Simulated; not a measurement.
# Band extrema and thermoelectric coefficients of Ac2O3

Aim: where do the bands of Ac2O3 have their extrema, how heavy are electrons and holes, and what Seebeck coefficient follows?

Calculated with an electronic-structure code; DFT PBEsol, scalar-relativistic, plane waves, PAW.

The database entry behind the starting cell is an old determination (1949), so it need not match the best structure at ambient conditions.

## (1) The starting structure

The structure is trigonal, space group P-3m1 (No. 164). Conventional cell: a = 4.080 Å, b = 4.080 Å, c = 6.300 Å, α = 90.00°, β = 90.00°, γ = 120.00°. Nearest to Ac lie 7 O at 2.49 to 2.78 Å. O has 6 Ac at 2.78 Å nearest. O has 4 Ac at 2.49 to 2.50 Å nearest. Farther neighbours and most contacts between anions are not listed.

## (2) A first look on a coarse mesh

A cheap first run: it tells metal from semiconductor and sets the mesh and the occupations of what follows.

input.yaml

```yaml
crystal:
  lattice:
    - [4.08, 0.0, 0.0]
    - [-2.04, 3.533384, 0.0]
    - [0.0, 0.0, 6.3]
  atoms:
    - { symbol: Ac, position: [0.333333, 0.666667, 0.235] }
    - { symbol: Ac, position: [0.666667, 0.333333, 0.765] }
    - { symbol: O, position: [0.0, 0.0, 0.0] }
    - { symbol: O, position: [0.333333, 0.666667, 0.63] }
    - { symbol: O, position: [0.666667, 0.333333, 0.37] }
kpoints:
  mp_grid: { grid: [6, 6, 4] }
hamiltonian:
  xc: pbesol
scf:
  occupations: { method: gaussian, width: 0.05 }
output:
  forces: true
  stress: true
  eigenvalues: true
```

On the command line:

```bash
dft run input.yaml --threads 4 --pin off --max-ram 9216MiB --backend cpu --events-out ev --progress --plain --runs-dir out
```

Numbers of over 12 decimals in the logs are rounded to 6 here.

What it wrote:

```text
Warning: the atoms were moved onto the symmetric positions of the space group found under crystal.symmetry.tolerance 1.0e-5 (fractional; no operation is sought that the atoms, as they stand in a round, miss by more than twice it, and no atom is moved by as much as it), and the run uses the moved positions. Before a round's move an operation carried an atom to 4.08e-6 Å from where it should land, the largest such dist [...]
Engine: dft, aarch64-unknown-linux-gnu
Pseudopotentials: kind: paw
Pseudopotential: Ac, paw, valence charge 21, recommended cutoff 590 eV (normal), Ac.paw
Pseudopotential: O, paw, valence charge 6, recommended cutoff 420 eV (normal), O.paw
Functional definition: PBEsol
  exchange = pbesol_x
  correlation = pbesol_c
Crystal: 5 atoms, lattice volume = 90.822 Å³
Basis set: ecut = 590 eV, 2917 PW (Γ), exchange–correlation on 80×80×120 points (8 copies of the dense FFT grid, shifted against one another)
Bands: 36, of which v1, the nominal top of the filled ones, is band 30 counted from 1 (29 counted from 0)
Symmetry: 12 space group operations
Space group: P-3m1 (ITA 164), of the structure as read, at distance tolerance 4.5e-5 Å
k-points: 24 of 144
Non-local potential: Ac, projectors of the file, l = 0: 3, l = 1: 3, l = 2: 3, l = 3: 3
Non-local potential: O, projectors of the file, l = 0: 2, l = 1: 2, l = 2: 1
PAW form: soft (Blöchl's): semilocal exchange-correlation on the pseudo side does not see the compensation charge
PAW frozen core: Ac, regenerated for the run's functional, and the local potential with it (the file was generated under x = pbe(κ = 0.804, μ = 0.219515), c = pbe(β = 0.066725))
PAW frozen core: O, regenerated for the run's functional, and the local potential with it (the file was generated under x = pbe(κ = 0.804, μ = 0.219515), c = pbe(β = 0.066725))
PAW one-centre angular grid: Ac, 590 points (default); XC on 64 Gauss nodes
PAW one-centre angular grid: O, 110 points (default); XC on 64 Gauss nodes
Initial density: superposition of atomic densities (chi_scale 0.1, normalization cell, long waves kept (reshape's long-wave potential 0.07 eV rms))
Initial wavefunctions: pseudopotential atomic-orbital guess
Functional: x = pbesol(κ = 0.804, μ = 0.123457), c = pbesol(β = 0.046)
SCF iter   1: F=—  HF=-33410.505561 eV  |F-HF|=—  |Δ(HF+E_count)|=         —  Δρ=1.01e-1  dr2=9.33e0  ethr=3.10e-3  ⟨swp⟩=15.3  Hψ=5374  notcnv=0  defer=1
preconditioner: auto → Resta (q_TF=auto, 2.546 Å⁻¹)  ε∞=4.6  [insulator: Δε(μ)=2.071 eV  Ē_g=12.335 eV  σ=0.050 eV  W_gap=1.00  n_scr=22 (ndim 8)  ℏωp=23.4 eV  f_vac=0.000  D(μ)=0.00/eV (n_scr^D=0)  ε∞_Penn≈4.6]
SCF iter   2: F=—  HF=-33408.713571 eV  |F-HF|=—  |Δ(HF+E_count)|=    1.79e0  Δρ=4.08e-2  dr2=1.81e0  ethr=3.10e-3  ⟨swp⟩=4.8  Hψ=2020  notcnv=0  defer=38
SCF iter   3: F=—  HF=-33408.380936 eV  |F-HF|=—  |Δ(HF+E_count)|=   3.33e-1  Δρ=1.84e-2  dr2=4.88e-1  ethr=3.02e-3  ⟨swp⟩=2.2  Hψ=1208  notcnv=0  defer=38
SCF iter   4: F=—  HF=-33408.260119 eV  |F-HF|=—  |Δ(HF+E_count)|=   1.21e-1  Δρ=5.92e-3  dr2=4.73e-2  ethr=8.13e-4  ⟨swp⟩=4.0  Hψ=1466  notcnv=0  defer=39
SCF iter   5: F=—  HF=-33408.259627 eV  |F-HF|=—  |Δ(HF+E_count)|=   4.92e-4  Δρ=4.66e-3  dr2=1.93e-2  ethr=7.88e-5  ⟨swp⟩=3.0  Hψ=1447  notcnv=0  defer=38
SCF iter   6: F=—  HF=-33408.258127 eV  |F-HF|=—  |Δ(HF+E_count)|=   1.50e-3  Δρ=1.13e-3  dr2=1.09e-3  ethr=3.22e-5  ⟨swp⟩=2.0  Hψ=1424  notcnv=0  defer=20
automatic band count: iteration 6 solves 35 bands in place of 36: the levels show a gap, and the empty bands left out lie too high to hold charge; the band table lists the bands solved (type scf.n_extra_bands for more)
SCF iter   7: F=—  HF=-33408.259033 eV  |F-HF|=—  |Δ(HF+E_count)|=   9.06e-4  Δρ=2.32e-4  dr2=6.28e-5  ethr=1.81e-6  ⟨swp⟩=2.0  Hψ=1116  notcnv=0  defer=20
SCF iter   8: F=—  HF=-33408.259117 eV  |F-HF|=—  |Δ(HF+E_count)|=   8.39e-5  Δρ=7.10e-5  dr2=4.63e-6  ethr=1.05e-7  ⟨swp⟩=2.0  Hψ=1248  notcnv=0  defer=20
SCF iter   9: F=—  HF=-33408.259122 eV  |F-HF|=—  |Δ(HF+E_count)|=   4.97e-6  Δρ=1.64e-5  dr2=2.29e-7  ethr=7.72e-9  ⟨swp⟩=2.3  Hψ=1365  notcnv=0  defer=20
SCF iter  10: F=-33408.259122 eV  HF=-33408.259122 eV  |F-HF|=5.60e-10  |Δ(HF+E_count)|=   7.16e-8  Δρ=3.05e-6  dr2=6.07e-9  ethr=1.67e-10  ⟨swp⟩=13.5  Hψ=5078  notcnv=0
SCF 1 converged in 10 iterations: F = -33408.259122 eV  dr2 = 6.07e-9
  greatest PAW one-centre occupation: 0.994 electrons in one spin orbital (limit 2), on the Ac atom at site 1 (counted from 0), in its partial waves of l = 2
SCF converged after 10 iterations
Free energy (F): -33408.259122 eV
Harris-Foulkes:  -33408.259122 eV  (|F-HF|=5.60e-10)
Internal energy: -33408.259122 eV  (E = F + TS)
E sigma→0 (E₀):  -33408.259122 eV
Fermi energy:    13.655745 eV
--- Per-component energies (eV) ---
  E_band       = -1096.976026
  E_kinetic    = 1321.676396
  E_local      = -6993.027746  (includes V_loc(G=0)·N_el)
  E_nonlocal   = 1414.167809
  E_hartree    = 2436.970571
  E_xc         = -1449.918219
  E_vxc        = -733.074468  (∫ρ·V_xc dr)
  E_paw        = -23414.202760  (= ΣΔE_a)
  E_vpaw       = -980.662796  (= ΣTr[D̂ρ^β])
  E_aug_tail   = 0.002050  (compensation charges beyond the density's cutoff)
  E_ewald      = -6724.508705
  E_core_change = 0.581482  (= ΣΔE_core)
  E_smearing   = -0.000000  (= −TS)
  E_closure    = 0.000000  (closes the sum)
  Σ components = -33408.259122   (vs F -33408.259122, Δ=0.00e0)
--- Forces (eV/Å), atoms counted from 1 ---
  atom   1  Ac    -0.00000000     0.00000000     1.74202286
  atom   2  Ac     0.00000000    -0.00000000    -1.74202286
  atom   3  O     -0.00000000     0.00000000     0.00000000
  atom   4  O     -0.00000000     0.00000000     0.92666659
  atom   5  O     -0.00000000    -0.00000000    -0.92666659
  max |Σ_I F_I| component: 4.44e-16 eV/Å
--- Stress (GPa, compression-positive) ---
       -3.693565      -0.000000      -0.000000
       -0.000000      -3.693565      -0.000000
       -0.000000      -0.000000      -4.794075
  P = ⅓ Tr σ = -4.0604 GPa (-40.604 kbar)
--- Band table (eV; the first three rows and the last of 24) ---
  k-point 0: bands = [... 26 lower, 10.0161, 11.2285, 11.2285, 11.6734, 15.4245, 16.4693, 16.4693, 17.2927, ... 1 higher]
  k-point 1: bands = [... 26 lower, 10.3228, 11.2154, 11.2154, 11.2301, 16.0699, 16.5969, 16.5969, 17.2553, ... 1 higher]
  k-point 2: bands = [... 26 lower, 10.6075, 10.6989, 11.2090, 11.2090, 16.7363, 16.7363, 17.0130, 17.3663, ... 1 higher]
  k-point 23: bands = [... 26 lower, 11.2055, 11.3595, 11.3595, 11.8413, 16.7091, 16.9694, 17.2925, 17.2925, ... 1 higher]
```

The job ended after 3.6 s (4 threads of Arm Neoverse V1, shared host; peak memory 0.62 GiB).

Numbers from this step:

```
free energy                         : -33408.2591 eV
pressure                            : -4.060 GPa
energy per atom                     : -6681.6518 eV
volume per atom                     : 18.16 Å³/atom
VBM k                               : 0.3333, 0.3333, 0
CBM k                               : 0, -0.5, 0
gap on the ground-state mesh        : 3.275 eV
direct gap on the ground-state mesh : 3.701 eV
```

Force by atom:

```
atom  x (eV/Å)  y (eV/Å)  z (eV/Å)  size
 Ac1      0.00      0.00      1.74  1.74
 Ac2      0.00      0.00     -1.74  1.74
  O3      0.00      0.00      0.00  0.00
  O4      0.00      0.00      0.93  0.93
  O5      0.00      0.00     -0.93  0.93
```

The cell starts stretched (-4.1 GPa), and the mesh shows a gap of 3.28 eV.

## (3) The cell as tabulated

The cell keeps its given size, so that the results do not carry the functional's error in volume. The ions relax in it.

Edit input.yaml of step 2 so:

```diff
@@ -16,3 +16,3 @@
 scf:
-  occupations: { method: gaussian, width: 0.05 }
+  occupations: { method: gaussian, width: 0.02 }
 output:
@@ -21 +21,10 @@
   eigenvalues: true
+  populations: true
+  write_density: true
+  write_potential: true
+  elf: true
+  volumetric_format: npy
+relax:
+  adjacent_minimum: "off"
+  f_tol: 0.001
+  max_steps: 60
```

What it wrote:

```text
[...]
Warning: output.stress: scf.convergence.dr2_threshold = 1e-9 eV (the default of a walk held to its f_tol) is looser than the 5e-10 eV advised for a printed stress (1e-10 eV for each atom of the cell: 5). What an SCF threshold leaves in a stress goes as its square root, and in the free energy as the threshold itself, and one threshold admits the most on a small cell: [figures from the program's tests cut] Every solve  [...]
Ac: projections on atomic orbitals take those of the free atom [Xe 4f14] 5d10 5f0 6s2 6p6 6d1 7s2, of charge +0.00 (hamiltonian.pseudopotentials.projection_atoms); the dataset's partial waves leave at most 8.6e-6 of an orbital's norm unspanned inside its sphere
[...]
Crystal: 5 atoms, lattice volume = 90.822 Å³
Basis set: ecut = 590 eV, 2917 PW (Γ), exchange–correlation on 80×80×120 points (8 copies of the dense FFT grid, shifted against one another)
Bands: 36, of which v1, the nominal top of the filled ones, is band 30 counted from 1 (29 counted from 0)
Symmetry: 12 space group operations
[...]
k-points: 24 of 144
[...]
SCF iter   1: F=—  HF=-33410.505655 eV  |F-HF|=—  |Δ(HF+E_count)|=         —  Δρ=1.01e-1  dr2=9.33e0  ethr=3.10e-3  ⟨swp⟩=15.8  Hψ=5469  notcnv=0
[...]
SCF iter  10: F=-33408.259122 eV  HF=-33408.259122 eV  |F-HF|=5.53e-10  |Δ(HF+E_count)|=   7.11e-8  Δρ=3.05e-6  dr2=6.08e-9  ethr=1.67e-10  ⟨swp⟩=22.0  Hψ=8281  notcnv=0
SCF 1 converged in 10 iterations: F = -33408.259122 eV  dr2 = 6.08e-9
[...]
relax step   1: F+E_penalty+E_count = -33408.25912213 eV  Δ(F+E_penalty+E_count) = +0.000e0 eV  max|allowed force component| = 1.742e0 eV/Å  Δτ_max = 0.0000 Å  (10 SCF iters, dr2 threshold 1.00e-7 eV, accepted)
[...]
iter 1 solved again at ethr=2.46e-3 eV; its pass at ethr=3.10e-3 eV (dr2=1.48e0 eV) is discarded
[...]
SCF iter   7: F=-33408.080410 eV  HF=-33408.080405 eV  |F-HF|=5.15e-6  |Δ(HF+E_count)|=   5.26e-5  Δρ=6.85e-5  dr2=5.77e-6  ethr=1.67e-7  ⟨swp⟩=12.4  Hψ=8075  notcnv=0
SCF 2 converged in 7 iterations: F = -33408.080410 eV  dr2 = 5.77e-6
relax step   2: F+E_penalty+E_count = -33408.08041008 eV  Δ(F+E_penalty+E_count) = +1.787e-1 eV  max|allowed force component| = 2.890e0 eV/Å  Δτ_max = 0.1950 Å  (7 SCF iters, dr2 threshold 1.00e-4 eV, rejected (line search))
[...]
SCF iter   8: F=-33408.452932 eV  HF=-33408.452932 eV  |F-HF|=4.07e-8  |Δ(HF+E_count)|=   1.57e-6  Δρ=7.64e-6  dr2=7.99e-8  ethr=1.67e-10  ⟨swp⟩=17.1  Hψ=7540  notcnv=0
SCF 3 converged in 8 iterations: F = -33408.452932 eV  dr2 = 7.99e-8
relax step   3: F+E_penalty+E_count = -33408.45293204 eV  Δ(F+E_penalty+E_count) = -1.938e-1 eV  max|allowed force component| = 1.648e-1 eV/Å  Δτ_max = 0.0805 Å  (8 SCF iters, dr2 threshold 1.00e-7 eV, accepted)
[...]
relax step   4: F+E_penalty+E_count = -33408.45530693 eV  Δ(F+E_penalty+E_count) = -2.375e-3 eV  max|allowed force component| = 1.338e-1 eV/Å  Δτ_max = 0.0052 Å  (4 SCF iters, dr2 threshold 1.70e-6 eV, accepted)
[...]
relax step   5: F+E_penalty+E_count = -33408.45880980 eV  Δ(F+E_penalty+E_count) = -3.503e-3 eV  max|allowed force component| = 7.985e-3 eV/Å  Δτ_max = 0.0197 Å  (6 SCF iters, dr2 threshold 1.12e-6 eV, accepted)
[...]
relax step   6: F+E_penalty+E_count = -33408.45881903 eV  Δ(F+E_penalty+E_count) = -9.228e-6 eV  max|allowed force component| = 4.910e-4 eV/Å  Δτ_max = 0.0012 Å  (5 SCF iters, dr2 threshold 3.98e-9 eV, accepted)
[...]
SCF iter   2: F=-33408.458819 eV  HF=-33408.458819 eV  |F-HF|=6.77e-10  |Δ(HF+E_count)|=   4.08e-6  Δρ=8.32e-7  dr2=9.19e-10  ethr=1.67e-12  ⟨swp⟩=6.0  Hψ=5120  notcnv=0
SCF 7 converged in 2 iterations: F = -33408.458819 eV  dr2 = 9.19e-10
relax step   7: F+E_penalty+E_count = -33408.45881903 eV  Δ(F+E_penalty+E_count) = -1.673e-10 eV  max|allowed force component| = 5.007e-4 eV/Å  Δτ_max = 0.0000 Å  (2 SCF iters, accepted)
SCF converged after 2 iterations
Free energy (F): -33408.458819 eV
[...]
Internal energy: -33408.458819 eV  (E = F + TS)
E sigma→0 (E₀):  -33408.458819 eV
Fermi energy:    13.533875 eV
[...]
--- Forces (eV/Å), atoms counted from 1 ---
  atom   1  Ac     0.00000000     0.00000000     0.00050075
  atom   2  Ac     0.00000000    -0.00000000    -0.00050075
  atom   3  O      0.00000000    -0.00000000     0.00000000
  atom   4  O     -0.00000000     0.00000000    -0.00001227
  atom   5  O      0.00000000    -0.00000000     0.00001227
  max |Σ_I F_I| component: 3.70e-17 eV/Å
--- Stress (GPa, compression-positive) ---
       -2.008760      -0.000000      -0.000000
       -0.000000      -2.008760      -0.000000
       -0.000000      -0.000000      -1.919844
  P = ⅓ Tr σ = -1.9791 GPa (-19.791 kbar)
--- Band table (eV; the first three rows and the last of 24) ---
  k-point 0: bands = [... 26 lower, 9.9313, 11.3255, 11.3255, 11.5506, 15.2585, 16.8404, 16.8404, 17.1398, ... 2 higher]
  k-point 1: bands = [... 26 lower, 10.3347, 11.1699, 11.3904, 11.3904, 15.8587, 17.0055, 17.0055, 17.3248, ... 2 higher]
  k-point 2: bands = [... 26 lower, 10.4784, 10.7959, 11.4612, 11.4612, 16.7087, 17.2030, 17.2030, 17.3645, ... 2 higher]
  k-point 23: bands = [... 26 lower, 11.4628, 11.5577, 11.5577, 11.6004, 16.1548, 17.1997, 17.6903, 17.6903, ... 2 higher]
--- Relaxed structure (7 steps of the walk, 6 accepted, 0 SCFs on fresh bases) ---
  F+E_penalty+E_count = -33408.45881903 eV   max|allowed force component| = 5.007e-4 eV/Å
  atoms:
    - { symbol: Ac, position: [0.333333, 0.666667, 0.245956] }
    - { symbol: Ac, position: [0.666667, 0.333333, 0.754044] }
    - { symbol: O, position: [0, 0, 1.1014117307789253e-19] }
    - { symbol: O, position: [0.333333, 0.666667, 0.643631] }
    - { symbol: O, position: [0.666667, 0.333333, 0.356369] }
--- Löwdin populations: 5 sites ---
  site symbol       q [e]
     0     Ac     20.3205
     1     Ac     20.3205
     2      O      6.5194
     3      O      6.3826
     4      O      6.3826
  spilling = 0.001243 (of n_electrons = 60.000000)
```

Elapsed: 22 s, on 4 threads; peak memory 0.68 GiB.

Relaxation path:

```
step  energy less that of the first step (eV)  largest force component (eV/Å)
   1                                   0.0000                          1.7420
   2                                   0.1787                          2.8903
   3                                  -0.1938                          0.1648
   4                                  -0.1962                          0.1338
   5                                  -0.1997                          0.0080
   6                                  -0.1997                          0.0005
   7                                  -0.1997                          0.0005
```

Relaxation step 2 was tried and not accepted.

Forces are held to the 12 operations that the run works with; a distortion that breaks them can't arise in this run.

The atoms that moved most (Å):

```
atom     dx     dy      dz  length
  O4  0.000  0.000   0.086   0.086
  O5  0.000  0.000  -0.086   0.086
 Ac1  0.000  0.000   0.069   0.069
 Ac2  0.000  0.000  -0.069   0.069
```

The relaxed structure:

```xyz
5
Lattice="4.0800 0.0000 0.0000 -2.0400 3.5334 0.0000 0.0000 0.0000 6.3000" Properties=species:S:1:pos:R:3 pbc="T T T"
Ac    0.0000    2.3556    1.5495
Ac    2.0400    1.1778    4.7505
O     0.0000    0.0000    0.0000
O     0.0000    2.3556    4.0549
O     2.0400    1.1778    2.2451
```

Numbers from this step:

```yaml
free_energy: -33408.4588 eV
pressure: -1.979 GPa
energy_per_atom: -6681.6918 eV
vbm_k: 0, -0.5, -0.5
cbm_k: 0, 0, 0
gap_on_the_ground_state_mesh: 3.449 eV
direct_gap_on_the_ground_state_mesh: 3.708 eV
```

ELF in the ac plane at fractional y = 0.333, with atoms of Ac and O within 0.2 Å of it. It is the smooth field of the valence electrons, not physical close to the nuclei.

Ten even steps from '0' (0.00) to '9' (0.81), each cell a mean:
```
23442113566411
12321147888841
10110278767884
10001487313686
20101586000487
11211486100486
12431378534785
13541157878862
13541013555421
01321011232210
00000135777631
00000169999973
11211279868984
13542279847983
25763159989962
36774136999831
25653113787511
12331101343200
11111000011000
12221100000000
23332100111001
```
Columns run along a (4.1 Å), rows up along c (6.3 Å). Atoms in or near the plane, at fractional coordinates: Ac at (0.67, 0.75), O at (0.67, 0.36).

Electrostatic potential energy in the ac plane at fractional y = 0.333, with atoms of Ac and O within 0.2 Å of it. With pseudopotentials it is smooth inside the atoms' cores, unlike the true potential.

Ten even steps from '_' (-100 eV) to '@' (17 eV), each cell a mean:
```
@@@@@@@@@@@@@@@@@@%%@@@@@@@@
@@@@@@@@@@@@@@%%######%%@@@@
@@@@@@@@@@@@%%##--::--++%%@@
@@@@@@@@@@@@##--__::__..##%%
@@@@@@@@@@%%**..==@@##__++%%
@@@@@@@@@@%%**..--@@**__**%%
@@@@@@@@@@@@##++______--##%%
@@@@@@@@@@@@%%##++==++##%%@@
@@@@@@@@@@@@@@@@%%%%%%%%@@@@
@@@@@@@@@@@@@@@@@@@@@@@@@@@@
@@@@@@@@@@@@@@@@@@@@@@@@@@@@
@@@@@@@@@@@@@@@@######@@@@@@
@@@@@@@@@@@@@@%%**++**##@@@@
@@@@@@@@@@@@@@%%**++++##@@@@
@@@@%%%%@@@@@@@@##****%%@@@@
@@%%%%%%@@@@@@@@@@%%@@@@@@@@
@@@@%%@@@@@@@@@@@@@@@@@@@@@@
@@@@@@@@@@@@@@@@@@@@@@@@@@@@
@@@@@@@@@@@@@@@@@@@@@@@@@@@@
@@@@@@@@@@@@@@@@@@@@@@@@@@@@
@@@@@@@@@@@@@@@@@@@@@@@@@@@@
```
Columns run along a (4.1 Å; values clipped at the 3rd and 97th percentile), rows up along c (6.3 Å). Atoms in or near the plane, at fractional coordinates: Ac at (0.67, 0.75), O at (0.67, 0.36).

Valence density in the ac plane at fractional y = 0.333, with atoms of Ac and O within 0.2 Å of it. It is the smooth field of the valence electrons, not physical close to the nuclei.

Ten steps, logarithmic in the rise over the least value, from '_' (0 e/Å³) to '@' (22 e/Å³), each cell a mean:
```
................::::::::....
............::::--==----::..
............--==++**++==--::
..........::--++##%%##**==::
::........::==**%%@@%%##==--
::........::==**%%@@%%##==--
..........::--++######++==::
............::--==++++==::::
..............::------::::..
..............::::::::::....
..............::------::....
............::--++++++==::..
............::==**##**++--::
..::::::..::--==**####++--::
::::::::::::::--++****==::::
::::::::--__::::--====--::..
::::::::::......::::::::....
..::::::....................
....::......................
..................__........
..................__........
```
Columns run along a (4.1 Å), rows up along c (6.3 Å). Atoms in or near the plane, at fractional coordinates: Ac at (0.67, 0.75), O at (0.67, 0.36).

[end of part 1 of 3]

[Launcher and loader lines and one remark on files are left out of these logs.]

[Logs are printed without paths, hosts, clocks, repeated set-up lines and the standing remarks that a program may print on its own settings, such as how far it seeks lower states.]

[Hosts, paths, dates, database ids (printed as entryN), source tags and the programs' standing remarks are cut or masked in the printed files.]
